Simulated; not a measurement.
# V_O (site 2) in Li5SbO5 (C2/m), charge +2, part 2 of 2

How does the lattice of Li5SbO5 (C2/m) respond to V_O (site 2) at charge +2, and which states lie at the filling edge? The model is a cell of 88 host atoms with 1 O taken out.

Plane-wave PAW DFT, PBEsol; relaxation and single points of a defect supercell at fixed charge in a uniform background.

So far: The structure; Relaxation, PBEsol.

### 3. Single point on the relaxed structure

Level of this step: plane-wave PAW DFT, PBEsol; single point of a charged defect supercell on the structure relaxed with PBEsol.

Defect states can disperse in a cell of this size, so the energy is taken again at a 2×2×2 shifted mesh, on the relaxed structure. This run also reports how far each state near the gap is spread.

The sampling is now a 2×2×2 shifted mesh.

The input, qp2.point/input.yaml:

```yaml
crystal:
  checkpoint: "../qp2.relax.run"
  host: checkpoint
total_charge: 2
basis:
  ecutwfc: 420
  xc_grid: 2
hamiltonian:
  xc: pbesol
kpoints:
  mp_grid: { grid: [2, 2, 2], shift: [0.5, 0.5, 0.5] }
scf:
  occupations: { method: fermi_dirac, width: 0.01 }
  max_iter: 80
output:
  forces: true
  eigenvalues: true
  charged_corrections:
    epsilon: [3.28, 3.42, 3.24]
    static_epsilon: [[14.06, 0.0, 0.71], [0.0, 11.71, 0.0], [0.71, 0.0, 10.3]]
    defect_position: [0.421045, 0.421045, 0.340731]
  eigenstates: { localisation: true }
  populations: true
  band_densities: [{ bands: [v1, v1] }, { bands: [c1, c1] }]
  write_density: true
  write_potential: true
  volumetric_format: npy
checkpoint:
  read: "../qp2.relax.run"
  write: "../qp2.point.run"
  compress: false
  write_wavefunctions: false
  write_every: 100000
```

Launch:

```console
dft run input.yaml --threads 4 --pin off --max-ram 7536MiB --backend cpu --events-out ev --progress --plain --runs-dir out
```

Numbers of over 12 decimals in the logs are rounded to 6 here.

The log of the run:

```text
[...]
crystal.checkpoint: the structure is that of <dir>, a `relax` run, at its step 8: its result, under pbesol at a charge of 2 e; 87 atoms read, 0 with a starting moment; crystal.structure_sha256 for this input is
[...]
Crystal: 87 atoms, lattice volume = 855.080 Å³
Basis set: ecut = 420 eV, 16739 PW (Γ), exchange–correlation on 144×144×160 points (8 copies of the dense FFT grid, shifted against one another)
Bands: 323, of which v1, the nominal top of the filled ones, is band 236 counted from 1 (235 counted from 0)
Symmetry: 1 space group operations
[...]
k-points: 4 of 8 (time reversal used)
[...]
Stability of the state it starts from, as read at its close in the unpolarized treatment: not read negative (Ritz values of 1 − χ₀K, real part plus size of imaginary part, from 1.0 to 1.2, by its mixing steps under no symmetry)
[...]
iter 1 solved again at ethr=2.11e-6 eV; its pass at ethr=3.10e-3 eV (dr2=9.97e-3 eV) is discarded
[...]
SCF iter   7: F=-81336.101591 eV  HF=-81336.101591 eV  |F-HF|=2.08e-8  |Δ(HF+E_count)|=   1.40e-7  Δρ=3.23e-6  dr2=9.09e-8  ethr=2.12e-11  ⟨swp⟩=18.2  Hψ=9974  notcnv=0
SCF 1 converged in 7 iterations: F = -81336.101591 eV  dr2 = 9.09e-8
[...]
SCF converged after 7 iterations
Free energy (F): -81336.101591 eV
[...]
Internal energy: -81336.101591 eV  (E = F + TS)
E sigma→0 (E₀):  -81336.101591 eV
Fermi energy:    6.097987 eV
[...]
--- Forces (eV/Å), atoms counted from 1 ---
  atom   1  Li     0.00178043     0.00014133     0.00877026
  atom   2  Li     0.00410971    -0.00091416     0.00016329
  atom   3  Li    -0.02234431     0.00004370    -0.00660488
  [... 1 atom left out ...]
  atom   5  Li    -0.01178109    -0.00026198    -0.01689826
  [... 15 atoms left out ...]
  atom  21  O      0.04812766    -0.00092722    -0.06485008
  atom  22  Li     0.00580080     0.00179452     0.00547722
  [... 17 atoms left out ...]
  atom  40  O      0.01212626    -0.05248012     0.03268623
  [... 3 atoms left out ...]
  atom  44  Li     0.00611134    -0.00592357     0.00527120
  [... 17 atoms left out ...]
  atom  62  O      0.01151017     0.05325571     0.03031109
  [... 4 atoms left out ...]
  atom  67  Li    -0.00343816     0.00095209    -0.00885825
  [... 4 atoms left out ...]
  atom  72  O     -0.07602069    -0.00098561     0.01843270
  [... 9 atoms left out ...]
  atom  82  Sb    -0.00357686     0.00125673    -0.01653105
  [... 5 atoms left out ...]
  max |Σ_I F_I| component: 5.15e-5 eV/Å
--- Charged-cell corrections in eV (Makov–Payne, q = +2.000 e, ε = [3.280, 3.420, 3.240] of the electrons, [[14.060, 0.000, 0.710], [0.000, 11.710, 0.000], [0.710, 0.000, 10.300]] with the ions) ---
[...]
F Makov-Payne    = n/a  (the rows are of the electrons' constant alone; dft place-levels tells what screens the charge)
[...]
--- Band table (eV) ---
[...]
[... further k-points left out ...]
--- Löwdin populations: 87 sites ---
  site symbol       q [e]
     0     Li      2.2564
     1     Li      2.2390
     2     Li      2.2545
  [... 1 atom left out ...]
     4     Li      2.2515
  [... 15 atoms left out ...]
    20      O      7.0079
    21     Li      2.2432
  [... 17 atoms left out ...]
    39      O      6.9290
  [... 3 atoms left out ...]
    43     Li      2.2432
  [... 17 atoms left out ...]
    61      O      6.9293
  [... 4 atoms left out ...]
    66     Li      2.2307
  [... 4 atoms left out ...]
    71      O      7.0036
  [... 9 atoms left out ...]
    81     Sb     12.9291
  [... 5 atoms left out ...]
  spilling = 0.009328 (of n_electrons = 472.000000)
--- Band densities, each state counted as filled ---
  window                                       electrons  max residual (eV)  cut levels
  bands: [v1, v1]                               2.000000             2.9e-9           0
  bands: [c1, c1]                               2.000000             2.7e-4           0
```

Run time: 2 min. Hardware: 4 threads of Intel Xeon Platinum 8259CL at 2.50GHz (Skylake/Cascade Lake), shared host; peak memory 5 GiB; 6.8 min of CPU time.

Under PBEsol at a 2×2×2 shifted mesh the largest force component on this structure is 0.08 eV/Å.

States next to the filling edge at the first k-point, on the run's own zero (eigenstates.tsv). The participation number counts the atoms that a state is spread over, of 87; bands count from 0.

```
spin  band  energy (eV)  occupation  participation  largest share on  share
both   230        4.734        2.00           16.9                O8   0.11
both   231        4.750        2.00           15.6               O18   0.11
both   232        4.816        2.00           28.7               O61   0.06
both   233        4.884        2.00           13.0                O8   0.13
both   234        4.896        2.00           16.7               O29   0.12
both   235        4.932        2.00           12.0               O29   0.17
both   236        7.264        0.00           11.8              Sb82   0.21
both   237        8.571        0.00           50.0              Sb27   0.05
both   238        8.853        0.00           30.9              Sb38   0.08
both   239        9.104        0.00           33.0              Sb71   0.07
both   240        9.654        0.00           20.1              Sb16   0.14
```

Under PBEsol at the first k-point of a 2×2×2 shifted mesh, the highest filled state is spread over 12 of 87 atoms, and the lowest empty one, 2.33 eV above it, is spread over 12 of 87 atoms.

Löwdin populations of the atoms near the centre, and their excess over far atoms of the same element, which can also hold differences between inequivalent host sites (the log counts sites from 0):

```
atom  distance from the centre (Å)  electrons  excess
Sb82                          2.17     12.929   0.069
 Li5                          2.27      2.252  -0.003
Li44                          2.29      2.243  -0.012
Li22                          2.30      2.243  -0.012
 Li3                          2.38      2.254   0.000
Li67                          2.43      2.231  -0.024
 O62                          2.53      6.929  -0.115
 O40                          2.53      6.929  -0.116
```

Smooth density of the highest filled band in the ab plane at fractional z = 0.341, through the centre, with atoms of Li and O within 0.45 Å of it.

Ten steps, logarithmic in the rise over the least value, from '0' (-0.02 × 1e-2 Å⁻³) to '9' (4.51 × 1e-2 Å⁻³), each cell a mean:
```
01232101245775211221001234652
20111100136887420011001246875
31000000124675431000000125775
21100000011343221000000012443
10000000000122111000000001122
10000000000001100000000000011
00000000000000000000000000000
10000000000000000000000000111
32100000000000000000000000123
55420000000000111000000110013
56642000000000111100000122112
25653100000000001100011124431
12444210000000000100011245774
41122210000000000000001247997
53101110000000000000001136997
32100000000000000000000113575
21100000000000000000010011234
21000000000000000000011000112
11000000000010000000000100001
10000000000112110000000000111
32100000000013332100000000123
55410000000012454210000000013
46541001012111355420000011102
24542101223431124421001113310
```
Columns run along a (10.5 Å), rows up along b (10.5 Å). Atoms in or near the plane, at fractional coordinates: Li at (0.14, 0.14), Li at (0.11, 0.66), O at (0.41, 0.93), Li at (0.66, 0.11), O at (0.93, 0.41), Li at (0.65, 0.65), O at (0.92, 0.92).

Smooth density of the lowest empty band in the ab plane at fractional z = 0.341, through the centre, with atoms of Li and O within 0.45 Å of it.

Ten steps, logarithmic in the rise over the least value, from '_' (0.000 Å⁻³) to '@' (0.056 Å⁻³), each cell a mean:
```
______..::::::..__..--++==::______________..::--**%%%%**::
::________......____--++++--..______________..::==##@@@@##
==____________..____..==**==::______________....::--**@@%%
++::__....______________::--::________________....::--++##
==::____......______....________________________......::--
::::..__..............::::::::..__________________........
....::..................::======::__....__________________
____::::..::----::::..__..--++**++--::--..________________
______..::--========--::__..++####**==--::________________
________..--++++******++::..::++%%%%**==::________________
________..--++**####%%##**----==++####**==::______________
__________::==**##%%%%@@%%##==--====****++--..__....______
____________--++**##%%@@@@@@##++::::::====--::__::==--::..
..__________::==++##%%@@@@@@@@%%++::__..::--::__..++**++--
--..__________::==++##%%%%@@@@%%##++::..........__::++++==
::..__________..::==++**##%%%%%%##**==::........____..--::
________________..::==++**########**++--::....____________
__________________..::--==++********++--::....______....__
..____________________..::--==++++++==--::......____....::
--::..__..__________________..::------::::........____..::
--==--::..________________________....::..__......______::
::======::____________________________::::..______________
....====--::______......________________..::::::..________
__....------..____..::::..________________..::--++++--..__
```
Columns run along a (10.5 Å), rows up along b (10.5 Å). Atoms in or near the plane, at fractional coordinates: Li at (0.14, 0.14), Li at (0.11, 0.66), O at (0.41, 0.93), Li at (0.66, 0.11), O at (0.93, 0.41), Li at (0.65, 0.65), O at (0.92, 0.92).

Valence density in the ab plane at fractional z = 0.341, through the centre, with atoms of Li and O within 0.45 Å of it. It is the smooth field of the valence electrons, not physical close to the nuclei.

Ten steps, logarithmic in the rise over the least value, from '_' (0.0 e/Å³) to '@' (6.6 e/Å³), each cell a mean:
```
::::------::....--**%%@@%%++--::::----::....::==##%%%%**--
--::..::::::....::==##@@@@%%++::..............--**%%@@@@##
++--........____..::==##@@@@##==::..__________..--**%%@@%%
**==::..__________....--++##**==::..____________..--++####
++==::..______________..::--====::....____________..::--==
::----....______________....::::::::..________________..::
..==##**::....________..........::++++::..____________....
::--%%@@##::....______..::::::....**@@%%==..________....::
----==%%%%++..________..::--==--::--%%@@##::..______..::--
======--====..__________..--==++==--::++**==..........::--
==++++==::..____________..::==++**==--....::::------::..::
::==++==--::..____________..::==++++==::....::==++**++--::
::::------::..______________..::--==--::......--**%%%%**==
==::..::::::..__________________..::::::......::++%%@@@@##
**--..........______________________......____..--++%%@@@@
##==::..________________________________________..::++##%%
++==--..__________________________________________..::--++
----::..____________________________________________....::
..::====..____________........____........__________......
::..++%%##--__________..::::::::..==**==....________..::::
------##@@%%--....____..::--==----==%%@@**::....____..::--
==++==--**##==::::::......--==++==--++@@%%++::::......::--
==++++==::::::::--====--::::--==++==--==**++--------::..::
::==++==--::..::==**##**==::::--====--::..::--==****==--::
```
Columns run along a (10.5 Å), rows up along b (10.5 Å). Atoms in or near the plane, at fractional coordinates: Li at (0.14, 0.14), Li at (0.11, 0.66), O at (0.41, 0.93), Li at (0.66, 0.11), O at (0.93, 0.41), Li at (0.65, 0.65), O at (0.92, 0.92).

### 4. Outcome

- charge: +2
- total moment: none, the run has no spin polarisation
- energy gained in the first finished relaxation of this state as set up: 3.72 eV, from the randomly displaced start
- largest displacement from the ideal sites: 0.35 Å
- atoms nearest to the centre: Sb 2.17, Li 2.27, Li 2.29, Li 2.30, Li 2.38, Li 2.43 Å
- highest filled state at the first k-point: spread over 12 of 87 atoms
- lowest empty state at the first k-point: 2.33 eV above it, spread over 12 of 87 atoms

**Reading.** At charge +2 the cell relaxes by 3.72 eV from its start (a figure that depends in part on that start) in its first finished relaxation; after the last one (PBEsol) atoms stand up to 0.35 Å from the ideal sites; at the first k-point the highest filled state is spread over 12 of 87 atoms and the lowest empty one lies 2.33 eV above it. The energy fell by 3.720 eV from the randomly displaced start; against the sites as typed, O40 ends farthest off, by 0.35 Å, once the mean shift is taken out. Limits: the images are only 8.1 Å apart; PBEsol makes the gap too small and tends to spread out bound carriers; spin–orbit coupling, which can matter with heavy atoms, is left out.

[Logs are printed without paths, hosts, clocks, repeated set-up lines and the standing remarks that a program may print on its own settings, such as how far it seeks lower states.]

[Hosts, paths, dates, database ids (printed as entryN), source tags and the programs' standing remarks are cut or masked in the printed files.]

[A defect's name tells the site on which it was built; relaxed atoms can leave that site.]

[For some hosts the program warned that the k-mesh of the response run may be too coarse for force constants and the static dielectric constant; such warnings are not shown here.]
